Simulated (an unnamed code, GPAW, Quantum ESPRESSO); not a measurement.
# The valence band of ZrB2 as photoemission sees it, part 2 of 9

Wanted: projected DOS of ZrB2, weighted into photoemission and X-ray emission spectra, at several levels of theory.

What experiments report for this system:
- Band energy, hole-like band below the Fermi level, seen at M in the kz~0 plane; assigned by the authors to kz-broadened projection of the bulk band along H-L-H (at L): 2.5 eV (ARPES; Fe-flux-grown single crystal cleaved in situ along (001); 20 K; Seen at M in the kz~0 plane but assigned to kz-broadened projection of the H-L-H bulk band; compare with calculation at L, not M.). “Experimental observation of bulk nodal lines and electronic surface states in ZrB2”, 2018, arxiv:1805.00827.

unnamed code, Quantum ESPRESSO 7.5 and GPAW 26.7.0; DFT, PBE, plane-wave PAW, default files, scalar-relativistic (the session's first sound run).

So far: Starting point; Self-consistent run, DOS and bands.

### Step 2. Self-consistent run, DOS and bands (continued)

Window up to 11.9 eV. Shell moments, by row:

```
element  shell  occupied states an atom  centre of occupied part (eV)  rms width of occupied part (eV)  centre up to the window's top (eV)  rms width up to the window's top (eV)
     Zr     4s                  0.09175                        -8.083                            3.594                              -8.083                                  3.594
     Zr     5s                   0.3104                        -9.188                            5.699                               4.897                                  8.493
     Zr     4p                    5.741                        -26.76                           0.2517                              -26.76                                 0.2517
     Zr    5p*                   0.2668                        -5.929                            3.257                               6.693                                  5.804
     Zr     4d                    3.003                        -4.106                            3.465                                1.85                                  4.848
      B     2s                   0.7278                        -9.359                            3.624                              0.5952                                  8.824
      B     2p                    2.558                        -5.519                            4.636                              0.4753                                  7.357
```

The broadened DOS, unweighted empty DOS has structure finer than the step of the table below, so its rows give means over 0.5 eV, whole bins alone (the curve runs from -0.925 to 11.3 eV). Peaks (eV: height): 4.38: 1.92, 6.28: 1.82, 8.18: 1.78, 10.68: 1.49.

Table of broadened DOS, unweighted empty DOS by E, zero at the Fermi level; means over each step:

E (eV), broadened DOS, unweighted empty DOS (states/eV/cell) and a bar:
```
     -0.5       0.01 
      0.0       0.18 ###
      0.5       0.50 ########
      1.0       0.79 ############
      1.5       1.16 ##################
      2.0       1.21 ###################
      2.5       1.26 ####################
      3.0       1.36 #####################
      3.5       1.56 #########################
      4.0       1.83 #############################
      4.5       1.90 ##############################
      5.0       1.66 ##########################
      5.5       1.30 #####################
      6.0       1.67 ##########################
      6.5       1.75 ############################
      7.0       1.56 #########################
      7.5       1.48 #######################
      8.0       1.69 ###########################
      8.5       1.51 ########################
      9.0       0.96 ###############
      9.5       1.16 ##################
     10.0       1.42 ######################
     10.5       1.47 #######################
     11.0       1.35 #####################
```

Recipe: projected DOS times atomic cross section and asymmetry factor (linear light, 54.7° from the polarisation), occupied states only, Fermi edge at 300 K, a Lorentzian width of 0.2 eV growing by 0 eV per eV of binding energy, and a resolution of 0.15 eV. Curves are cut 10 eV under the photon energy, above any shell that the free atom's threshold puts out of reach, or at the lower edge of the window: 11.2 eV at 21.2 eV, 28 eV at 100 eV, 28 eV at 1486.7 eV, 28 eV at 2150 eV and 28 eV at 5414.7 eV. A star in tables and legends marks shells that hold the states left over by the projection (0.2 % of the filled ones), a stand-in for orbitals that the files don't project on. Matrix elements of the solid and inelastic losses aren't modelled, nor non-dipole terms, which matter above 3 keV.

How the area divides among the shells (%):

```
shell  21.2 eV  100 eV  1486.7 eV  2150 eV  5414.7 eV
Zr 4s      0.0     1.2        1.5      1.7        2.9
Zr 4p      0.0    47.7       85.6     88.6       92.2
Zr 4d     64.8    11.1       10.9      7.9        3.2
 B 2s      4.0    21.6        1.3      1.0        0.6
 B 2p     31.1    17.6        0.1      0.0        0.0
```

Cross sections used, in Mb an electron:

```
shell  21.2 eV  100 eV  1486.7 eV  2150 eV  5414.7 eV
Zr 4s        -    0.11     0.0025   0.0013     2.0e-4
Zr 4p        -   0.067     0.0024   0.0011     1.1e-4
Zr 4d      5.5   0.029     5.6e-4   1.8e-4     6.9e-6
 B 2s     0.80    0.12     1.4e-4   4.8e-5     2.8e-6
 B 2p      1.6   0.027     2.4e-6   5.6e-7     1.4e-8
```

The DOS rests on a finite mesh, so a small value at the Fermi level is uncertain. At the Fermi level the DOS is 0.27 states/eV a cell, and on the broadened curves Zr 4d holds 73 % of the total there.

### Step 3. With spin–orbit coupling

This step: DFT, PBE, plane-wave PAW, default files, with spin-orbit coupling (unnamed code).

Spin–orbit coupling splits and shifts levels of heavy atoms, so the bands are solved again with spinors.

input.yaml

```yaml
crystal:
  lattice:
    - [3.17, 0.0, 0.0]
    - [-1.585, 2.74530053, 0.0]
    - [0.0, 0.0, 3.533]
  atoms:
    - { symbol: Zr, position: [0.0, 0.0, 0.0] }
    - { symbol: B, position: [0.6666666667, 0.3333333333, 0.5] }
    - { symbol: B, position: [0.3333333333, 0.6666666667, 0.5] }
kpoints:
  mp_grid: { grid: [12, 12, 10] }
  band_path:
    path:
      - [[0.0, 0.0, 0.0], [0.5, 0.0, 0.0], [0.333333, 0.333333, 0.0], [0.0, 0.0, 0.0], [0.0, 0.0, 0.5], [0.5, 0.0, 0.5], [0.333333, 0.333333, 0.5], [0.0, 0.0, 0.5]]
      - [[0.5, 0.0, 0.5], [0.5, 0.0, 0.0]]
      - [[0.333333, 0.333333, 0.5], [0.333333, 0.333333, 0.0]]
    npoints: 10
scf:
  occupations: { method: fermi_dirac, width: 0.05 }
  n_extra_bands: 20
hamiltonian:
  xc: pbe
  pseudopotentials: { kind: paw_fr }
output:
  forces: true
  stress: true
  dos:
    projected: true
    de: 0.05
    e_range: [-28, 12]
    nscf_kmesh: { grid: [24, 24, 18] }
    method: { smearing: { sigma: 0.08, scheme: gaussian } }
  fatbands: true
magnetization:
  noncollinear: true
  spin_orbit: true
```

Command:

```console
> dft run input.yaml --threads 4 --pin off --max-ram 12288MiB --backend cpu --events-out ev --progress --plain --runs-dir out
```

Numbers of over 12 decimals in the logs are rounded to 6 here.

What it wrote:

```text
[...]
non-collinear run that drives no moment, with spin-orbit: no starting moment large enough to seed its density (crystal.atoms[].spin), no starting occupations that ask for one, no magnetisation constraint and no magnetic field, so the semilocal B_xc is pinned to zero
Crystal: 3 atoms, lattice volume = 30.746 Å³
Basis set: ecut = 420 eV, 575 PW (Γ), exchange–correlation on 48×48×48 points (8 copies of the dense FFT grid, shifted against one another)
Bands: 38, of which v1, the nominal top of the filled ones, is band 18 counted from 1 (17 counted from 0)
Symmetry: 24 space group operations + 24 with time reversal
[...]
k-points: 114 of 1440
Projection manifold: j_resolved (fully-relativistic pseudo-atomic orbitals)
[...]
SCF iter   1: F=—  HF=-4500.193054 eV  |F-HF|=—  |Δ(HF+E_count)|=         —  Δρ=5.78e-2  dr2=1.86e0  dr2_m=0.00e0 (ungated)  ethr=3.10e-3  |M|=0.00e0 ∫|m|=0.00e0 μB  |m|>n=0.0e0 m-floor=0.0e0 τ_xc=0.0e0  β_m=0.30  ⟨swp⟩=5.0  Hψ=9780  notcnv=0  defer=204
[...]
SCF iter   7: F=-4499.577815 eV  HF=-4499.577815 eV  |F-HF|=1.86e-10  |Δ(HF+E_count)|=   1.53e-8  Δρ=2.93e-6  dr2=1.69e-9  dr2_m=0.00e0 (ungated)  ethr=5.56e-10  |M|=0.00e0 ∫|m|=0.00e0 μB  |m|>n=0.0e0 m-floor=0.0e0 τ_xc=0.0e0  ⟨swp⟩=3.0  Hψ=4564  notcnv=0
SCF 1 converged in 7 iterations: F = -4499.577815 eV  dr2 = 1.69e-9
[...]
NSCF: frozen V_eff on 93 k-points
[...]
SCF converged after 7 iterations
Magnetization: |M| = 0.0000 μB,  M = (+0.0000, +0.0000, +0.0000) μB
Absolute magnetization: 0.0000 μB (∫|m|)
  site 0: m = (+0.0000, +0.0000, +0.0000) μB, |m| = 0.0000 μB  (R = 1.05 Å)
  site 1: m = (+0.0000, +0.0000, +0.0000) μB, |m| = 0.0000 μB  (R = 0.75 Å)
  site 2: m = (+0.0000, +0.0000, +0.0000) μB, |m| = 0.0000 μB  (R = 0.75 Å)
Free energy (F): -4499.577815 eV
[...]
Internal energy: -4499.575209 eV  (E = F + TS)
E sigma→0 (E₀):  -4499.576512 eV
Entropy (-TS):   -0.002606 eV (-0.869 meV/atom)
Fermi energy:    15.883758 eV
[...]
--- Stress (GPa, compression-positive) ---
        0.497808       0.000000       0.000000
        0.000000       0.497808       0.000000
        0.000000       0.000000       1.268438
  P = ⅓ Tr σ = 0.7547 GPa (7.547 kbar)
--- Band table (eV; the first three rows and the last of 114) ---
  k-point 0: bands = [... 14 lower, 13.2120, 13.2120, 13.4470, 13.4470, 19.1592, 19.1592, 19.2246, 19.2246, ... 16 higher]
  k-point 1: bands = [... 14 lower, 13.2723, 13.2723, 14.3586, 14.3586, 18.4497, 18.4497, 18.5082, 18.5082, ... 16 higher]
  k-point 2: bands = [... 14 lower, 13.5480, 13.5480, 15.3671, 15.3671, 17.4822, 17.4822, 17.5309, 17.5309, ... 16 higher]
  k-point 113: bands = [... 14 lower, 13.0639, 13.0639, 13.1746, 13.1746, 19.8788, 19.8788, 21.7847, 21.7847, ... 16 higher]
```

Elapsed: 34 s, on 4 threads of Arm Neoverse V2, shared host; peak memory 0.84 GiB.

This step gave:

- free energy: -4499.5778 eV
- energy at zero smearing: -4499.5765 eV
- smearing term TS: 0.002606 eV
- pressure: 0.7547 GPa
- share of occupied states in no projected shell: 0.002 of the occupied states in the window
- DOS at the Fermi level: 0.3148 states/eV/cell

Electronic bands along the path, in eV, zero at the Fermi level; # counts the bands kept:

```
    point     #9    #10    #11    #12   #13   #14   #15   #16
        Γ  -2.38  -2.38   3.33   3.33  3.39  3.39  4.10  4.10
  halfway  -2.04  -2.04   2.12   2.12  2.77  2.77  3.44  3.44
        M  -2.72  -2.72   2.19   2.19  2.27  2.27  4.87  4.87
  halfway  -0.74  -0.74  -0.57  -0.57  3.08  3.08  4.38  4.38
        K  -2.48  -2.48   1.50   1.50  1.55  1.55  3.11  3.11
  halfway  -1.15  -1.15   1.35   1.35  1.41  1.41  4.17  4.17
        Γ  -2.38  -2.38   3.33   3.33  3.39  3.39  4.10  4.10
  halfway   0.04   0.04   1.24   1.24  1.29  1.29  2.55  2.55
        A   0.27   0.27   0.31   0.31  0.70  0.70  0.79  0.79
  halfway  -1.62  -1.62   2.41   2.41  2.61  2.61  2.69  2.69
        L  -2.04  -2.04   3.70   3.70  4.04  4.04  5.26  5.26
  halfway  -2.29  -2.29   3.84   3.84  5.08  5.08  5.59  5.59
        H  -2.66  -2.66   4.05   4.05  5.95  5.95  6.01  6.01
  halfway  -1.99  -1.99   2.51   2.51  3.37  3.37  3.52  3.52
        A   0.27   0.27   0.31   0.31  0.70  0.70  0.79  0.79
jump to L  -2.04  -2.04   3.70   3.70  4.04  4.04  5.26  5.26
  halfway  -2.88  -2.88   1.49   1.49  4.14  4.14  5.06  5.06
        M  -2.72  -2.72   2.19   2.19  2.27  2.27  4.87  4.87
jump to H  -2.66  -2.66   4.05   4.05  5.95  5.95  6.01  6.01
  halfway  -2.62  -2.62   3.38   3.38  3.42  3.42  3.58  3.58
        K  -2.48  -2.48   1.50   1.50  1.55  1.55  3.11  3.11
```

Of the projections kept (Zr s, Zr d, B s, B p, not projected), the largest for each band there; the rest of the weight can lie on other orbitals:

```
point         #9        #10        #11        #12        #13        #14        #15        #16
    Γ   B p 0.94   B p 0.94  Zr d 0.99  Zr d 0.99  Zr d 0.99  Zr d 0.99  Zr d 0.62  Zr d 0.62
    M  Zr d 0.87  Zr d 0.87   B p 0.95   B p 0.95  Zr d 0.98  Zr d 0.98  Zr d 0.90  Zr d 0.90
    K  Zr d 0.54  Zr d 0.54  Zr d 0.78  Zr d 0.78  Zr d 0.77  Zr d 0.77  Zr d 0.80  Zr d 0.80
    Γ   B p 0.94   B p 0.94  Zr d 0.99  Zr d 0.99  Zr d 0.99  Zr d 0.99  Zr d 0.62  Zr d 0.62
    A  Zr d 0.72  Zr d 0.72  Zr d 0.72  Zr d 0.72  Zr d 0.99  Zr d 0.99  Zr d 0.99  Zr d 0.99
    L   B p 0.91   B p 0.91  Zr d 0.87  Zr d 0.87   B s 0.61   B s 0.61  Zr d 1.00  Zr d 1.00
```

The DOS has structure finer than the step of the table below, so its rows give means over 1 eV, whole bins alone (the curve runs from -28.0 to 11.9 eV). Peaks (eV: height): total -26.4: 7.04, -26.1: 6.77, -3.4: 2.76, 4.5: 2.05; B 2p -4.7: 1.03, -3.4: 1.76, -2.6: 1.02, 8.4: 0.819; Zr 4d -3.4: 0.829, -2.5: 0.799, 4.0: 1.39, 4.5: 1.43; B 2s -10.7: 0.427, -10.0: 0.429, 6.5: 0.396, 7.9: 0.455; Zr 5s -11.8: 0.0667, 7.9: 0.186, 10.8: 0.244, 11.7: 0.369.

* holds the states left over by the projection beside any projected weight of its own. The DOS by E, zero at the Fermi level; means over each step; 7 of 8 lines; values in states/eV/cell:

```
E (eV)   total    B 2p    Zr 4d     B 2s    Zr 5s   Zr 5p*    Zr 4s
   -27   0.338  0.0172  0.00162  0.00233   6.4e-4        0   8.3e-5
   -26    3.66  0.0964   0.0174   0.0203   0.0115        0   8.7e-4
   -25  2.7e-4       0        0        0        0        0   3.0e-8
   -24       0       0        0        0        0        0        0
   -23       0       0        0        0        0        0        0
   -22       0       0        0        0        0        0        0
   -21       0       0        0        0        0        0        0
   -20       0       0        0        0        0        0        0
   -19       0       0        0        0        0        0        0
   -18       0       0        0        0        0        0        0
   -17       0       0        0        0        0        0        0
   -16       0       0        0        0        0        0        0
   -15       0       0        0        0        0        0        0
   -14       0       0        0        0        0        0        0
   -13  0.0185  5.1e-4   4.7e-4  0.00879  0.00738   1.3e-4  0.00117
   -12   0.199  0.0228  0.00676   0.0969   0.0566  0.00566  0.00985
   -11   0.518   0.100   0.0445    0.274   0.0586   0.0283   0.0126
   -10   0.842   0.231    0.183    0.362   0.0263   0.0307  0.00934
    -9   0.410   0.148   0.0791    0.157  0.00781   0.0125  0.00492
    -8   0.518   0.245   0.0913    0.155  0.00582   0.0154  0.00577
    -7   0.589   0.314    0.104    0.141  0.00708   0.0154  0.00649
    -6   0.639   0.383    0.121   0.0853   0.0224   0.0125   0.0149
    -5    1.09   0.753    0.210   0.0589   0.0307   0.0252   0.0159
    -4    1.44   0.924    0.404   0.0448   0.0300   0.0313  0.00855
    -3    1.90    1.17    0.637   0.0252   0.0211   0.0541   9.3e-4
    -2    1.23   0.508    0.672  0.00751   0.0108   0.0286        0
    -1   0.491   0.128    0.349  0.00136  0.00621  0.00630        0
     0   0.301  0.0740    0.219   6.0e-4  0.00235  0.00516        0
     1   0.801   0.216    0.551   0.0104  0.00428   0.0194        0
     2    1.23   0.305    0.823   0.0534   0.0102   0.0377        0
     3    1.35   0.262    0.977   0.0551   0.0116   0.0442        0
     4    1.81   0.342     1.26    0.118   0.0201   0.0627        0
     5    1.65   0.298     1.09    0.175   0.0268   0.0590        0
     6    1.63   0.553    0.669    0.260   0.0512   0.0919        0
     7    1.56   0.556    0.450    0.311    0.112    0.135        0
     8    1.67   0.630    0.356    0.373    0.144    0.167        0
     9    1.04   0.400    0.165    0.230   0.0989    0.148        0
    10    1.38   0.480    0.168    0.260    0.142    0.332        0
    11    1.35   0.470    0.111    0.182    0.221    0.371        0
```

Side by side:

```
                               quantity  this run  base run  difference
DOS at the Fermi level (states/eV/cell)    0.3148    0.2723      0.0425
```

(Part 2 of 9 ends here.)

[Logs are printed without paths, hosts, clocks, repeated set-up lines and the standing remarks that a program may print on its own settings, such as how far it seeks lower states.]

[Hosts, paths, dates, database ids (printed as entryN), source tags and the programs' standing remarks are cut or masked in the printed files.]

[Maps of the electrostatic potential energy from the unnamed code leave out the sawtooth potential of an applied field or a dipole correction, so their vacuum need not be flat; work functions include it.]

[Peak lists hold at most the 14 tallest peaks of each spectrum; further lines can be left out.]
